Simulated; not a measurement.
**MgSc2S4 (Fd-3m): Sc_i (6-fold void), q = +3**

Wanted: the geometry of Sc_i (6-fold void) at charge +3 in MgSc2S4 (Fd-3m), and the states that it brings. We take a cell of 56 host atoms with 1 Sc put in.

Program: an electronic-structure code. Level of theory: plane-wave PAW DFT, PBEsol; relaxation and single points of a defect supercell at fixed charge in a uniform background. Results are calculated unless marked as measured.

### Step 1. Set-up

The cell holds 57 atoms: 8 Mg, 17 Sc and 32 S. Its edges and angles: a = 10.581 Å, b = 10.581 Å, c = 10.581 Å, α = 90.0°, β = 90.0°, γ = 90.0°. It derives from MgSc2S4 (space group Fd-3m). Nearest the centre at fractional (0.250, 0.250, 0.008): Sc57 at 0.00 Å, S49 at 2.30 Å, S29 at 2.30 Å, S25 at 2.30 Å, S53 at 2.30 Å, Sc21 at 2.34 Å, Sc17 at 2.34 Å, Mg5 at 2.56 Å. The cell carries charge +3.

The host's dielectric constants go in as inputs: 6.61 for the electrons alone, 15.67 with the ions, from a response run on this crystal (DFPT, PBEsol) at that run's own cell.

The cell's shortest repeat is 10.6 Å.

### Step 2. Relaxation, PBEsol

Random displacements of about 0.05 Å break the site symmetry at the start, so that the relaxation can reach a distorted minimum if there is one. Forces are taken at one point at (¼, ¼, ¼). The cell holds 3 electrons fewer than the neutral one, with a uniform background that keeps it neutral on the whole.

Input file qp3.relax/input.yaml:

```yaml
crystal:
  lattice:
    - [10.58071308, 0.0, 0.0]
    - [0.0, 10.58071308, 0.0]
    - [0.0, 0.0, 10.58071308]
  atoms:
    - { symbol: Mg, position: [0.0, 0.0, 0.0] }
    - { symbol: Mg, position: [0.0, 0.5, 0.5] }
    - { symbol: Mg, position: [0.5, 0.0, 0.5] }
    - { symbol: Mg, position: [0.5, 0.5, 0.0] }
    - { symbol: Mg, position: [0.25, 0.25, 0.25] }
    - { symbol: Mg, position: [0.25, 0.75, 0.75] }
    - { symbol: Mg, position: [0.75, 0.25, 0.75] }
    - { symbol: Mg, position: [0.75, 0.75, 0.25] }
    - { symbol: Sc, position: [0.125, 0.125, 0.625] }
    - { symbol: Sc, position: [0.125, 0.625, 0.125] }
    - { symbol: Sc, position: [0.625, 0.125, 0.125] }
    - { symbol: Sc, position: [0.625, 0.625, 0.625] }
    - { symbol: Sc, position: [0.375, 0.375, 0.625] }
    - { symbol: Sc, position: [0.375, 0.875, 0.125] }
    - { symbol: Sc, position: [0.875, 0.375, 0.125] }
    - { symbol: Sc, position: [0.875, 0.875, 0.625] }
    - { symbol: Sc, position: [0.375, 0.125, 0.875] }
    - { symbol: Sc, position: [0.375, 0.625, 0.375] }
    - { symbol: Sc, position: [0.875, 0.125, 0.375] }
    - { symbol: Sc, position: [0.875, 0.625, 0.875] }
    - { symbol: Sc, position: [0.125, 0.375, 0.875] }
    - { symbol: Sc, position: [0.125, 0.875, 0.375] }
    - { symbol: Sc, position: [0.625, 0.375, 0.375] }
    - { symbol: Sc, position: [0.625, 0.875, 0.875] }
    - { symbol: S, position: [0.38308278, 0.11691722, 0.11691722] }
    - { symbol: S, position: [0.38308278, 0.61691722, 0.61691722] }
    - { symbol: S, position: [0.88308278, 0.11691722, 0.61691722] }
    - { symbol: S, position: [0.88308278, 0.61691722, 0.11691722] }
    - { symbol: S, position: [0.36691722, 0.36691722, 0.86691722] }
    - { symbol: S, position: [0.36691722, 0.86691722, 0.36691722] }
    - { symbol: S, position: [0.86691722, 0.36691722, 0.36691722] }
    - { symbol: S, position: [0.86691722, 0.86691722, 0.86691722] }
    - { symbol: S, position: [0.36691722, 0.13308278, 0.63308278] }
    - { symbol: S, position: [0.36691722, 0.63308278, 0.13308278] }
    - { symbol: S, position: [0.86691722, 0.13308278, 0.13308278] }
    - { symbol: S, position: [0.86691722, 0.63308278, 0.63308278] }
    - { symbol: S, position: [0.11691722, 0.11691722, 0.38308278] }
    - { symbol: S, position: [0.11691722, 0.61691722, 0.88308278] }
    - { symbol: S, position: [0.61691722, 0.11691722, 0.88308278] }
    - { symbol: S, position: [0.61691722, 0.61691722, 0.38308278] }
    - { symbol: S, position: [0.38308278, 0.38308278, 0.38308278] }
    - { symbol: S, position: [0.38308278, 0.88308278, 0.88308278] }
    - { symbol: S, position: [0.88308278, 0.38308278, 0.88308278] }
    - { symbol: S, position: [0.88308278, 0.88308278, 0.38308278] }
    - { symbol: S, position: [0.13308278, 0.36691722, 0.63308278] }
    - { symbol: S, position: [0.13308278, 0.86691722, 0.13308278] }
    - { symbol: S, position: [0.63308278, 0.36691722, 0.13308278] }
    - { symbol: S, position: [0.63308278, 0.86691722, 0.63308278] }
    - { symbol: S, position: [0.13308278, 0.13308278, 0.86691722] }
    - { symbol: S, position: [0.13308278, 0.63308278, 0.36691722] }
    - { symbol: S, position: [0.63308278, 0.13308278, 0.36691722] }
    - { symbol: S, position: [0.63308278, 0.63308278, 0.86691722] }
    - { symbol: S, position: [0.11691722, 0.38308278, 0.11691722] }
    - { symbol: S, position: [0.11691722, 0.88308278, 0.61691722] }
    - { symbol: S, position: [0.61691722, 0.38308278, 0.61691722] }
    - { symbol: S, position: [0.61691722, 0.88308278, 0.11691722] }
  supercell: [1, 1, 1]
  defects: [{ interstitial: { symbol: Sc, position: [0.25, 0.25, 0.007651] } }]
total_charge: 3
basis:
  ecutwfc: 420
  xc_grid: 2
hamiltonian:
  xc: pbesol
kpoints:
  mp_grid: { grid: [1, 1, 1], shift: [0.25, 0.25, 0.25] }
scf:
  occupations: { method: fixed }
  max_iter: 80
output:
  forces: true
  charged_corrections: { epsilon: 6.61, static_epsilon: 15.67 }
relax:
  f_tol: 0.02
  max_steps: 80
  random_displacement: { amplitude: 0.05, seed: 4534 }
checkpoint:
  write: "../qp3.relax.run"
  compress: false
  write_wavefunctions: true
  write_every: 100000
```

Command:

```sh
dft run input.yaml --threads 4 --pin off --max-ram 14131MiB --backend cpu --events-out ev --progress --plain --runs-dir out
```

Numbers of over 12 decimals in the logs are rounded to 6 here.

What it wrote:

```text
[... repeated set-up lines and file paths are left out, and long positions are rounded to six places ...]
Engine: dft, aarch64-unknown-linux-gnu
Pseudopotentials: kind: paw
Pseudopotential: Mg, paw, valence charge 10, recommended cutoff 420 eV (normal), Mg.paw
Pseudopotential: Sc, paw, valence charge 11, recommended cutoff 420 eV (normal), Sc.paw
Pseudopotential: S, paw, valence charge 6, recommended cutoff 420 eV (normal), S.paw
Functional definition: PBEsol
  exchange = pbesol_x
  correlation = pbesol_c
Crystal: 57 atoms, lattice volume = 1184.527 Å³
Basis set: ecut = 420 eV, 23031 PW (Γ), exchange–correlation on 144×144×144 points (8 copies of the dense FFT grid, shifted against one another)
Bands: 285, of which v1, the nominal top of the filled ones, is band 228 counted from 1 (227 counted from 0)
Symmetry: 1 space group operations
k-points: 1
Non-local potential: Mg, projectors of the file, l = 0: 3, l = 1: 2, l = 2: 1
Non-local potential: Sc, projectors of the file, l = 0: 3, l = 1: 2, l = 2: 3, l = 3: 1
Non-local potential: S, projectors of the file, l = 0: 2, l = 1: 2, l = 2: 2
PAW form: soft (Blöchl's): semilocal exchange-correlation on the pseudo side does not see the compensation charge
PAW frozen core: Mg, regenerated for the run's functional, and the local potential with it (the file was generated under x = pbe(κ = 0.804, μ = 0.219515), c = pbe(β = 0.066725))
PAW frozen core: Sc, regenerated for the run's functional, and the local potential with it (the file was generated under x = pbe(κ = 0.804, μ = 0.219515), c = pbe(β = 0.066725))
PAW frozen core: S, regenerated for the run's functional, and the local potential with it (the file was generated under x = pbe(κ = 0.804, μ = 0.219515), c = pbe(β = 0.066725))
PAW one-centre angular grid: Mg, 110 points (default); XC on 64 Gauss nodes
PAW one-centre angular grid: Sc, 590 points (default); XC on 64 Gauss nodes
PAW one-centre angular grid: S, 110 points (default); XC on 64 Gauss nodes
Initial density: superposition of atomic densities (neutral atoms scaled as one to the charged cell's electrons: chi_scale 0, normalization atom), corrected by the library's trained network
Initial wavefunctions: pseudopotential atomic-orbital guess
Functional: x = pbesol(κ = 0.804, μ = 0.123457), c = pbesol(β = 0.046)
SCF iter   1: F=—  HF=-79626.896172 eV  |F-HF|=—  |Δ(HF+E_count)|=         —  Δρ=1.29e-2  dr2=3.79e0  ethr=1.77e-3  ⟨swp⟩=4.0  Hψ=756  notcnv=0  defer=55
preconditioner: auto → Resta (q_TF=auto, 2.327 Å⁻¹)  ε∞=6.7  [insulator: Δε(μ)=1.015 eV  Ē_g=7.231 eV  n_scr=250 (ndim 8)  ℏωp=17.3 eV  f_vac=0.020  ε∞_Penn≈6.7]
SCF iter   2: F=—  HF=-79626.046137 eV  |F-HF|=—  |Δ(HF+E_count)|=   8.50e-1  Δρ=3.95e-3  dr2=2.93e-1  ethr=8.32e-4  ⟨swp⟩=4.0  Hψ=514  notcnv=0  defer=54
SCF iter   3: F=—  HF=-79625.987938 eV  |F-HF|=—  |Δ(HF+E_count)|=   5.82e-2  Δρ=2.01e-3  dr2=8.31e-2  ethr=6.43e-5  ⟨swp⟩=3.0  Hψ=332  notcnv=0  defer=55
SCF iter   4: F=—  HF=-79625.962876 eV  |F-HF|=—  |Δ(HF+E_count)|=   2.51e-2  Δρ=4.57e-4  dr2=4.77e-3  ethr=1.82e-5  ⟨swp⟩=3.0  Hψ=464  notcnv=0  defer=55
SCF iter   5: F=—  HF=-79625.962983 eV  |F-HF|=—  |Δ(HF+E_count)|=   1.08e-4  Δρ=2.92e-4  dr2=2.76e-3  ethr=1.05e-6  ⟨swp⟩=2.0  Hψ=506  notcnv=0  defer=55
SCF iter   6: F=—  HF=-79625.962703 eV  |F-HF|=—  |Δ(HF+E_count)|=   2.81e-4  Δρ=1.13e-4  dr2=3.23e-4  ethr=6.06e-7  ⟨swp⟩=2.0  Hψ=453  notcnv=0  defer=55
SCF iter   7: F=—  HF=-79625.962705 eV  |F-HF|=—  |Δ(HF+E_count)|=   1.77e-6  Δρ=4.21e-5  dr2=3.59e-5  ethr=7.08e-8  ⟨swp⟩=2.0  Hψ=454  notcnv=0  defer=55
SCF iter   8: F=-79625.962712 eV  HF=-79625.962709 eV  |F-HF|=2.25e-6  |Δ(HF+E_count)|=   4.67e-6  Δρ=1.30e-5  dr2=3.26e-6  ethr=2.19e-9  ⟨swp⟩=4.0  Hψ=916  notcnv=0
SCF 1 converged in 8 iterations: F = -79625.962712 eV  dr2 = 3.26e-6
  greatest PAW one-centre occupation: 1.000 electrons in one spin orbital (limit 2), on the Mg atom at site 4 (counted from 0), in its partial waves of l = 0
relax step   1: F+E_penalty+E_count = -79625.96271160 eV  Δ(F+E_penalty+E_count) = +0.000e0 eV  max|allowed force component| = 4.404e0 eV/Å  Δτ_max = 0.0000 Å  (8 SCF iters, dr2 threshold 1.00e-5 eV, accepted)
[... the SCF cycles and remarks between the steps are left out from here to the last step ...]
relax step   2: F+E_penalty+E_count = -79628.95816817 eV  Δ(F+E_penalty+E_count) = -2.995e0 eV  max|allowed force component| = 2.314e0 eV/Å  Δτ_max = 0.1949 Å  (6 SCF iters, dr2 threshold 1.00e-4 eV, accepted)
relax step   3: F+E_penalty+E_count = -79630.20441665 eV  Δ(F+E_penalty+E_count) = -1.246e0 eV  max|allowed force component| = 1.086e0 eV/Å  Δτ_max = 0.1906 Å  (6 SCF iters, dr2 threshold 1.00e-4 eV, accepted)
relax step   4: F+E_penalty+E_count = -79630.67003964 eV  Δ(F+E_penalty+E_count) = -4.656e-1 eV  max|allowed force component| = 3.159e-1 eV/Å  Δτ_max = 0.1982 Å  (6 SCF iters, dr2 threshold 1.00e-4 eV, accepted)
relax step   5: F+E_penalty+E_count = -79630.76530044 eV  Δ(F+E_penalty+E_count) = -9.526e-2 eV  max|allowed force component| = 1.469e-1 eV/Å  Δτ_max = 0.1991 Å  (7 SCF iters, dr2 threshold 8.44e-6 eV, accepted)
relax step   6: F+E_penalty+E_count = -79630.78602087 eV  Δ(F+E_penalty+E_count) = -2.072e-2 eV  max|allowed force component| = 5.494e-2 eV/Å  Δτ_max = 0.0505 Å  (7 SCF iters, dr2 threshold 1.82e-6 eV, accepted)
relax step   7: F+E_penalty+E_count = -79630.75896620 eV  Δ(F+E_penalty+E_count) = +2.705e-2 eV  max|allowed force component| = 5.678e-1 eV/Å  Δτ_max = 0.1889 Å  (8 SCF iters, dr2 threshold 4.22e-7 eV, rejected (line search))
relax step   8: F+E_penalty+E_count = -79630.79149215 eV  Δ(F+E_penalty+E_count) = -5.471e-3 eV  max|allowed force component| = 4.183e-2 eV/Å  Δτ_max = 0.0627 Å  (8 SCF iters, accepted)
relax step   9: F+E_penalty+E_count = -79630.79409680 eV  Δ(F+E_penalty+E_count) = -2.605e-3 eV  max|allowed force component| = 6.515e-2 eV/Å  Δτ_max = 0.1000 Å  (8 SCF iters, accepted)
relax step  10: F+E_penalty+E_count = -79630.79587167 eV  Δ(F+E_penalty+E_count) = -1.775e-3 eV  max|allowed force component| = 5.692e-2 eV/Å  Δτ_max = 0.0314 Å  (5 SCF iters, dr2 threshold 2.46e-6 eV, accepted)
relax step  11: F+E_penalty+E_count = -79630.79855681 eV  Δ(F+E_penalty+E_count) = -2.685e-3 eV  max|allowed force component| = 9.497e-2 eV/Å  Δτ_max = 0.0992 Å  (7 SCF iters, dr2 threshold 2.47e-6 eV, accepted)
relax step  12: F+E_penalty+E_count = -79630.80005634 eV  Δ(F+E_penalty+E_count) = -1.500e-3 eV  max|allowed force component| = 3.628e-1 eV/Å  Δτ_max = 0.1952 Å  (7 SCF iters, dr2 threshold 6.88e-6 eV, accepted)
relax step  13: F+E_penalty+E_count = -79630.84759558 eV  Δ(F+E_penalty+E_count) = -4.754e-2 eV  max|allowed force component| = 2.300e-1 eV/Å  Δτ_max = 0.1826 Å  (5 SCF iters, dr2 threshold 1.00e-4 eV, accepted)
relax step  14: F+E_penalty+E_count = -79630.89851813 eV  Δ(F+E_penalty+E_count) = -5.092e-2 eV  max|allowed force component| = 6.126e-1 eV/Å  Δτ_max = 0.1917 Å  (6 SCF iters, dr2 threshold 2.13e-5 eV, accepted)
relax step  15: F+E_penalty+E_count = -79631.06059131 eV  Δ(F+E_penalty+E_count) = -1.621e-1 eV  max|allowed force component| = 7.666e-1 eV/Å  Δτ_max = 0.1949 Å  (5 SCF iters, dr2 threshold 1.00e-4 eV, accepted)
relax step  16: F+E_penalty+E_count = -79631.29969658 eV  Δ(F+E_penalty+E_count) = -2.391e-1 eV  max|allowed force component| = 7.758e-1 eV/Å  Δτ_max = 0.1948 Å  (5 SCF iters, dr2 threshold 1.00e-4 eV, accepted)
relax step  17: F+E_penalty+E_count = -79631.62657964 eV  Δ(F+E_penalty+E_count) = -3.269e-1 eV  max|allowed force component| = 7.841e-1 eV/Å  Δτ_max = 0.1913 Å  (5 SCF iters, dr2 threshold 1.00e-4 eV, accepted)
relax step  18: F+E_penalty+E_count = -79631.99340536 eV  Δ(F+E_penalty+E_count) = -3.668e-1 eV  max|allowed force component| = 7.263e-1 eV/Å  Δτ_max = 0.1959 Å  (5 SCF iters, dr2 threshold 1.00e-4 eV, accepted)
relax step  19: F+E_penalty+E_count = -79632.42617782 eV  Δ(F+E_penalty+E_count) = -4.328e-1 eV  max|allowed force component| = 6.181e-1 eV/Å  Δτ_max = 0.1946 Å  (5 SCF iters, dr2 threshold 1.00e-4 eV, accepted)
relax step  20: F+E_penalty+E_count = -79632.70390698 eV  Δ(F+E_penalty+E_count) = -2.777e-1 eV  max|allowed force component| = 2.771e-1 eV/Å  Δτ_max = 0.1984 Å  (5 SCF iters, dr2 threshold 1.00e-4 eV, accepted)
relax step  21: F+E_penalty+E_count = -79632.84409587 eV  Δ(F+E_penalty+E_count) = -1.402e-1 eV  max|allowed force component| = 1.992e-1 eV/Å  Δτ_max = 0.1941 Å  (6 SCF iters, dr2 threshold 1.54e-5 eV, accepted)
relax step  22: F+E_penalty+E_count = -79632.89216712 eV  Δ(F+E_penalty+E_count) = -4.807e-2 eV  max|allowed force component| = 2.242e-1 eV/Å  Δτ_max = 0.1246 Å  (6 SCF iters, dr2 threshold 7.97e-6 eV, accepted)
relax step  23: F+E_penalty+E_count = -79632.89925187 eV  Δ(F+E_penalty+E_count) = -7.085e-3 eV  max|allowed force component| = 5.630e-2 eV/Å  Δτ_max = 0.0440 Å  (4 SCF iters, dr2 threshold 2.60e-5 eV, accepted)
SCF iter   1: F=—  HF=-79632.900284 eV  |F-HF|=—  |Δ(HF+E_count)|=         —  Δρ=4.46e-4  dr2=1.92e-3  ethr=4.68e-6  ⟨swp⟩=5.0  Hψ=595  notcnv=0  defer=55
SCF iter   2: F=—  HF=-79632.899903 eV  |F-HF|=—  |Δ(HF+E_count)|=   3.81e-4  Δρ=2.28e-4  dr2=4.14e-4  ethr=4.21e-7  ⟨swp⟩=3.0  Hψ=504  notcnv=0  defer=55
SCF iter   3: F=—  HF=-79632.899817 eV  |F-HF|=—  |Δ(HF+E_count)|=   8.53e-5  Δρ=3.99e-5  dr2=2.21e-5  ethr=9.07e-8  ⟨swp⟩=2.0  Hψ=462  notcnv=0  defer=51
SCF iter   4: F=—  HF=-79632.900515 eV  |F-HF|=—  |Δ(HF+E_count)|=   6.97e-4  Δρ=1.21e-5  dr2=2.21e-6  ethr=4.84e-9  ⟨swp⟩=2.0  Hψ=462  notcnv=0  defer=51
SCF iter   5: F=—  HF=-79632.900515 eV  |F-HF|=—  |Δ(HF+E_count)|=   3.98e-7  Δρ=3.88e-6  dr2=3.26e-7  ethr=4.84e-10  ⟨swp⟩=2.0  Hψ=454  notcnv=0  defer=51
SCF iter   6: F=-79632.900515 eV  HF=-79632.900515 eV  |F-HF|=3.35e-8  |Δ(HF+E_count)|=   5.19e-8  Δρ=1.70e-6  dr2=7.39e-8  ethr=2.19e-11  ⟨swp⟩=4.0  Hψ=923  notcnv=0
SCF 24 converged in 6 iterations: F = -79632.900515 eV  dr2 = 7.39e-8
relax step  24: F+E_penalty+E_count = -79632.90051518 eV  Δ(F+E_penalty+E_count) = -1.263e-3 eV  max|allowed force component| = 1.845e-2 eV/Å  Δτ_max = 0.0129 Å  (6 SCF iters, accepted)
NSCF: frozen V_eff on 1 k-points
the band table was solved once a step of the walk had ended and its energy, with any forces and stress, was formed, with the checks that follow a solve (1199 applications of the Hamiltonian). They found nothing against the state; [...]
SCF converged after 6 iterations
Free energy (F): -79632.900515 eV
Harris-Foulkes:  -79632.900515 eV  (|F-HF|=3.35e-8)
Internal energy: -79632.900515 eV  (E = F + TS)
E sigma→0 (E₀):  -79632.900515 eV
Fermi energy:    6.085686 eV
--- Per-component energies (eV) ---
  E_band       = -5930.966103
  E_kinetic    = 8463.691922
  E_local      = -34089.348783  (includes V_loc(G=0)·N_el)
  E_nonlocal   = 3047.045052
  E_hartree    = 12129.619018
  E_xc         = -5075.824257
  E_vxc        = -5297.071225  (∫ρ·V_xc dr)
  E_paw        = -36768.965324  (= ΣΔE_a)
  E_vpaw       = -2314.524478  (= ΣTr[D̂ρ^β])
  E_aug_tail   = 0.000204  (compensation charges beyond the density's cutoff)
  E_ewald      = -27343.765047
  E_core_change = 4.646701  (= ΣΔE_core)
  E_smearing   = -0.000000  (= −TS)
  E_closure    = 0.000000  (closes the sum)
  E_deformation_potential = 41.554041  (in the stress; not in F)
  Σ components = -79632.900515   (vs F -79632.900515, Δ=0.00e0)
--- Forces (eV/Å), atoms counted from 1 ---
  atom   1  Mg     0.00509742     0.00476636    -0.00113843
  atom   2  Mg     0.00033452    -0.00514431    -0.00063591
  [... 1 atom left out ...]
  atom   4  Mg    -0.00392551    -0.00857810    -0.00105163
  atom   5  Mg    -0.00440873     0.00400825     0.00017994
  [... 11 atoms left out ...]
  atom  17  Sc    -0.00774344     0.00751558    -0.00554350
  [... 3 atoms left out ...]
  atom  21  Sc     0.00015495     0.00371031    -0.00338236
  [... 3 atoms left out ...]
  atom  25  S     -0.00246277    -0.00650000     0.00263950
  [... 3 atoms left out ...]
  atom  29  S      0.00509569     0.00041185     0.00799711
  [... 19 atoms left out ...]
  atom  49  S      0.00671074    -0.01114031    -0.00440629
  [... 3 atoms left out ...]
  atom  53  S      0.00367940     0.00040841     0.00176060
  [... 3 atoms left out ...]
  atom  57  Sc    -0.00562129     0.00792147    -0.00058614
  max |Σ_I F_I| component: 7.12e-5 eV/Å
--- Charged-cell corrections in eV (Makov–Payne, q = +3.000 e, ε = 15.670) ---
  F (periodic)     = -79632.900515  (uncorrected; the corrections below are reported, never added to it)
  E_corr1          = +1.108882  (monopole, q²α_M/2εL)
  F Makov-Payne    = -79631.791633  (F + E_corr1; no measured alignment; for a localised charge, not one spread in a band: unchecked)
  no potential alignment in this run, which stands beside a crystal: run the host's input off dft write-host-input, and read the two finished runs by dft place-levels (neither reads a slab, a wire or a sheet, whose cell leaves a vacuum)
--- Band table (eV) ---
  k-point 0: bands = ["-68.7039", "-68.2981", "-68.1602", "-68.0288", [... 277 left out ...] "9.9709", "10.0449", "10.2625", "10.2974"]
--- Relaxed structure (24 steps of the walk, 23 accepted, 0 SCFs on fresh bases) ---
  F+E_penalty+E_count = -79632.90051518 eV   max|allowed force component| = 1.845e-2 eV/Å
  atoms:
    - { symbol: Mg, position: [0.003819, -0.000153, -0.000148] }
    - { symbol: Mg, position: [-0.014767, 0.513980, 0.509980] }
    [... 1 atom left out ...]
    - { symbol: Mg, position: [0.517418, 0.517249, -0.022449] }
    - { symbol: Mg, position: [0.137693, 0.337892, 0.357239] }
    [... 11 atoms left out ...]
    - { symbol: Sc, position: [0.372783, 0.113769, 0.871124] }
    [... 3 atoms left out ...]
    - { symbol: Sc, position: [0.117806, 0.369356, 0.863782] }
    [... 3 atoms left out ...]
    - { symbol: S, position: [0.377121, 0.112866, 0.118200] }
    [... 3 atoms left out ...]
    - { symbol: S, position: [0.365783, 0.363072, 0.881528] }
    [... 19 atoms left out ...]
    - { symbol: S, position: [0.131989, 0.131415, 0.859554] }
    [... 3 atoms left out ...]
    - { symbol: S, position: [0.121651, 0.369627, 0.116771] }
    [... 3 atoms left out ...]
    - { symbol: Sc, position: [0.361057, 0.343444, 0.133763] }
```

Wall time 5.4 min (4 threads of Arm Neoverse V1, shared host); peak memory 2 GiB; 21 min of CPU time.

Relaxation path (22 of 24):

```csv
step,energy less that of the first step (eV),largest force component (eV/Å)
1,0.0000,4.4039
2,-2.9955,2.3143
3,-4.2417,1.0865
4,-4.7073,0.3159
5,-4.8026,0.1469
6,-4.8233,0.0549
8,-4.8288,0.0418
9,-4.8314,0.0652
10,-4.8332,0.0569
11,-4.8358,0.0950
12,-4.8373,0.3628
13,-4.8849,0.2300
14,-4.9358,0.6126
15,-5.0979,0.7666
16,-5.3370,0.7758
17,-5.6639,0.7841
19,-6.4635,0.6181
20,-6.7412,0.2771
21,-6.8814,0.1992
22,-6.9295,0.2242
23,-6.9365,0.0563
24,-6.9378,0.0184
```

Relaxation step 7 was tried and not accepted.

The atoms that moved most (Å, from the sites as typed, ahead of the random displacement, the mean shift of all atoms taken out):

```csv
atom,dx,dy,dz,length
Sc57,1.178,0.991,1.334,2.038
Mg5,-1.185,0.933,1.135,1.887
Mg4,0.188,0.185,-0.238,0.355
S34,-0.003,-0.270,-0.039,0.273
Mg2,-0.153,0.150,0.106,0.239
S50,0.008,-0.216,-0.050,0.222
S47,-0.198,-0.033,-0.038,0.204
S52,0.099,0.108,-0.133,0.198
```

The largest force component ends at 0.0184 eV/Å, within the tolerance of 0.02 eV/Å. The energy fell by 6.94 eV, counted from the randomly displaced start.

Neighbours of Sc57 at the end:

```csv
atom,distance (Å)
S25,2.451
S53,2.555
S41,2.557
S29,2.677
S47,2.686
S34,2.793
Mg4,2.975
Mg5,3.344
```

(Part 1 of 2 ends here.)

[Logs are printed without paths, hosts, clocks, repeated set-up lines and the standing remarks that a program may print on its own settings, such as how far it seeks lower states.]

[Hosts, paths, dates, database ids (printed as entryN), source tags and the programs' standing remarks are cut or masked in the printed files.]

[A defect's name tells the site on which it was built; relaxed atoms can leave that site.]

[For some hosts the program warned that the k-mesh of the response run may be too coarse for force constants and the static dielectric constant; such warnings are not shown here.]
